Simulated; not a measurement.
# The substitutional impurity Cs_Na in Na2MoO4 (Fd-3m) at charge −1, part 3 of 3

Aim: the structure, spin and electronic states of Cs_Na in Na2MoO4 (Fd-3m) with charge −1. The model is a cell of 56 host atoms with 1 Na taken out and 1 Cs put in.

Plane-wave PAW DFT, PBEsol; relaxation and single points of a defect supercell at fixed charge in a uniform background.

So far: Set-up; Geometry, PBEsol; Geometry; Levels and charges at this geometry.

**5. A twin run**

Level of this step: plane-wave DFT, PBEsol; single point of a charged defect supercell on the structure relaxed with PBEsol, settings changed.

A result that moves with a numerical setting isn't converged in it, so settings are changed against the first run's last step.

qm1_M1.try0/input.yaml

```yaml
crystal:
  lattice:
    - [9.08573038, 0.0, 0.0]
    - [0.0, 9.08573038, 0.0]
    - [0.0, 0.0, 9.08573038]
  atoms:
    - { symbol: Na, position: [0.12818695, 0.12499403, 0.12121423] }
    - { symbol: Na, position: [0.12007077, 0.62714711, 0.62007454] }
[... 1 atom line left out ...]
    - { symbol: Na, position: [0.62928367, 0.62282316, 0.12928055] }
[... 1 atom line left out ...]
    - { symbol: Na, position: [0.11977502, 0.88016483, 0.87210549] }
    - { symbol: Na, position: [0.62959683, 0.36974774, 0.87732466] }
[... 1 atom line left out ...]
    - { symbol: Na, position: [0.3773108, 0.36974888, 0.12963027] }
[... 4 atom lines left out ...]
    - { symbol: Cs, position: [0.37465957, 0.62482893, 0.87460905] }
[... 10 atom lines left out ...]
    - { symbol: O, position: [0.37302076, 0.32161268, 0.87303613] }
[... 4 atom lines left out ...]
    - { symbol: O, position: [0.37724123, 0.62274687, 0.57202995] }
[... 3 atom lines left out ...]
    - { symbol: O, position: [0.07202697, 0.62274372, 0.87725161] }
[... 9 atom lines left out ...]
    - { symbol: O, position: [0.67729128, 0.6272565, 0.87208016] }
[... 5 atom lines left out ...]
    - { symbol: O, position: [0.37642153, 0.92817512, 0.87643319] }
[... 3 atom lines left out ...]
    - { symbol: O, position: [0.37206807, 0.6272812, 0.17725328] }
[... 1 atom line left out ...]
    - { symbol: O, position: [0.86907082, 0.64089572, 0.6252245] }
  host:
    repeats: [1, 1, 1]
    atoms:
      - { symbol: Na, position: [0.125, 0.125, 0.125] }
      - { symbol: Na, position: [0.125, 0.625, 0.625] }
      # ... 54 more atoms of the perfect host
total_charge: -1
basis:
  ecutwfc: 420
  xc_grid: 2
hamiltonian:
  xc: pbesol
kpoints:
  mp_grid: { grid: [1, 1, 1], shift: [0.0, 0.0, 0.0] }
magnetization:
  spin_polarized: true
  initial_magnetization: 1
  spin_locking: { lock_magnetization: hard }
scf:
  occupations: { method: fermi_dirac, width: 0.01 }
  max_iter: 100
output:
  forces: true
  eigenvalues: true
  charged_corrections:
    epsilon: 2.94
    static_epsilon: 6.43
    defect_position: [0.375, 0.625, 0.875]
```

Started as:

```bash
$ dft run input.yaml --threads 4 --pin off --max-ram 7536MiB --backend cpu --events-out ev --progress --plain --runs-dir out
```

Numbers of over 12 decimals in the logs are rounded to 6 here.

The program printed:

```text
[...]
Crystal: 56 atoms, lattice volume = 750.032 Å³
Basis set: ecut = 420 eV, 14771 PW (Γ), exchange–correlation on 128×128×128 points (8 copies of the dense FFT grid, shifted against one another)
Bands: 281, of which v1, the nominal top of the filled ones, is band 225 counted from 1 (224 counted from 0)
Symmetry: 1 space group operations
[...]
k-points: 1
[...]
Starting moments: Σ|m| = 1 μB on 56 of 56 sites
[...]
SCF iter   1: F=—  HF=-84845.206047 eV  |F-HF|=—  |Δ(HF+E_count)|=         —  Δρ=4.31e-2 (↑4.31e-2 ↓4.25e-2)  dr2=1.02e2  dr2_m=4.93e-2  M=1.000 μB ∫|m|=1.013 μB  β_m=0.30  ethr=3.10e-3  ⟨swp⟩=5.0  Hψ=1984  notcnv=0  defer=16
[...]
SCF iter  14: F=-84874.797881 eV  HF=-84874.797881 eV  |F-HF|=3.20e-9  |Δ(HF+E_count)|=   2.97e-9  Δρ=4.12e-7 (↑4.12e-7 ↓2.45e-7)  dr2=4.29e-9  dr2_m=1.92e-10  M=1.000 μB ∫|m|=1.063 μB  ethr=1.86e-12  ⟨swp⟩=10.0  Hψ=2972  notcnv=0
SCF 1 converged in 14 iterations: F = -84874.797881 eV  dr2 = 4.29e-9
[...]
SCF converged after 14 iterations
[...]
Magnetization: 1.0000 μB (225.0000 up, 224.0000 down)
Absolute magnetization: 1.0697 μB (∫|ρ↑−ρ↓|, with the PAW one-centre terms)
[...]
Per-site moments (μB) at R_I (Å): [(0.00152132, 0.983345), (0.000293124, 0.942321), (0.00152378, 0.983408), [... 53 left out ...]
Free energy (F): -84874.797881 eV
[...]
Internal energy: -84874.796026 eV  (E = F + TS)
E sigma→0 (E₀):  -84874.796954 eV
Entropy (-TS):   -0.001855 eV (-0.033 meV/atom)
Fermi energy:    8.957713 (↑ 8.957978, ↓ 6.902876) eV
[...]
--- Forces (eV/Å), atoms counted from 1 ---
  atom   1  Na     0.01398686    -0.00012159    -0.01454913
  atom   2  Na     0.00215052    -0.00903747     0.00213000
  [... 1 atom left out ...]
  atom   4  Na    -0.00262681     0.00974548    -0.00219388
  [... 2 atoms left out ...]
  atom   7  Na    -0.00141847     0.00752089    -0.01415443
  [... 6 atoms left out ...]
  atom  14  Cs    -0.00018350     0.00212654     0.00118390
  [... 10 atoms left out ...]
  atom  25  O     -0.03507162    -0.07428726    -0.03479797
  [... 4 atoms left out ...]
  atom  30  O      0.02812080    -0.02655750    -0.07706567
  [... 3 atoms left out ...]
  atom  34  O     -0.07639038    -0.02689195     0.02889186
  [... 9 atoms left out ...]
  atom  44  O      0.07680942     0.02665450    -0.02797301
  [... 5 atoms left out ...]
  atom  50  O      0.03613051     0.07432295     0.03651442
  [... 3 atoms left out ...]
  atom  54  O     -0.02811166     0.02638212     0.07711818
  [... 2 atoms left out ...]
  max |Σ_I F_I| component: 4.04e-5 eV/Å
[...]
E_corr1          = +0.764750  (monopole, q²α_M/2εL)
[...]
--- Band table (eV) ---
[...]
```

Run time: 37 s. Hardware: 4 threads of Arm Neoverse N1, shared host; peak memory 1.5 GiB.

The change under test: kpoints.mp_grid.shift = [0.0, 0.0, 0.0] (was [0.25, 0.25, 0.25]). Keys that steer the run, such as step limits, occupations and the start, can differ too, as the input shows.

The energy moves by 0.169 eV against the sound run on this structure.

From the caveats of place-levels on the PBEsol run of this state at a 2×2×2 shifted mesh, each cut to its opening words:

- charge −1 (1 μB): it parts from the run at its places by a charge that spreads by about 3.4 Å along one vector (1.6 Å or more is wide), by its potential at epsilon 2.94, taken [...]
- charge −1 (1 μB): a band-filling correction moves a carrier to the host's band edge, which changes its energy by -0.154 eV
- charge −1 (1 μB): its alignment with the host at atomic sites is doubtful: the mean over the far sites moves by -0.1160 eV from their farther parts to their nearer, more than [...]

The largest force, 0.14 eV/Å, shows that the atoms would still move at this level, mesh and basis.

**6. Outcome**

```json
{
  "charge": "−1",
  "total moment": "1.00 μB, locked in the input",
  "energy gained in the first finished relaxation of this state as set up": "3.95 eV, from the randomly displaced start",
  "largest displacement from the ideal sites": "0.40 Å",
  "neighbours of Cs14": "O 2.75, O 2.75, O 2.75, O 2.75, O 2.76, O 2.76 Å",
  "move of Cs14 off its site": "0.00 Å",
  "states at the filling edge": "filled in part"
}
```

In words: At charge −1 the cell relaxes by 3.95 eV from its start (a figure that depends in part on that start) in its first finished relaxation; after the last one (PBEsol) atoms stand up to 0.40 Å from the ideal sites. place-levels (PBEsol) holds charge −1 at 1 μB, and puts (0/−1) at 4.49 eV (with band filling) above the valence top, with a gap of 4.45 eV. The energy fell by 3.946 eV from the randomly displaced start; against the sites as typed, O25 ends farthest off, by 0.40 Å, once the mean shift is taken out. Against a neutral run at the same places, place-levels reads the difference in charge as wide (3.41 Å where it is widest against the cell, wide from 1.57 Å); the carrier so read can be that of either run. Under PBEsol at a 2×2×2 shifted mesh, some levels at the filling edge are filled in part, under a smearing of 0.01 eV. Under PBEsol at a 2×2×2 shifted mesh, the place-levels run that reads this state adds a band-filling term of -0.15 eV, which it does where it finds carriers beyond a band edge of the host. Under PBEsol the spin or a carrier reads as spread out; as far as it is, those hyperfine couplings shrink as the cell grows and aren't those of a centre alone. Fixed occupations did not converge here, and a width of 0.01 eV did. What this leaves open: PBEsol makes the gap too small and tends to spread out bound carriers; spin–orbit coupling, which can matter with heavy atoms, is left out.

[Logs are printed without paths, hosts, clocks, repeated set-up lines and the standing remarks that a program may print on its own settings, such as how far it seeks lower states.]

[Hosts, paths, dates, database ids (printed as entryN), source tags and the programs' standing remarks are cut or masked in the printed files.]

[A defect's name tells the site on which it was built; relaxed atoms can leave that site.]

[For some hosts the program warned that the k-mesh of the response run may be too coarse for force constants and the static dielectric constant; such warnings are not shown here.]
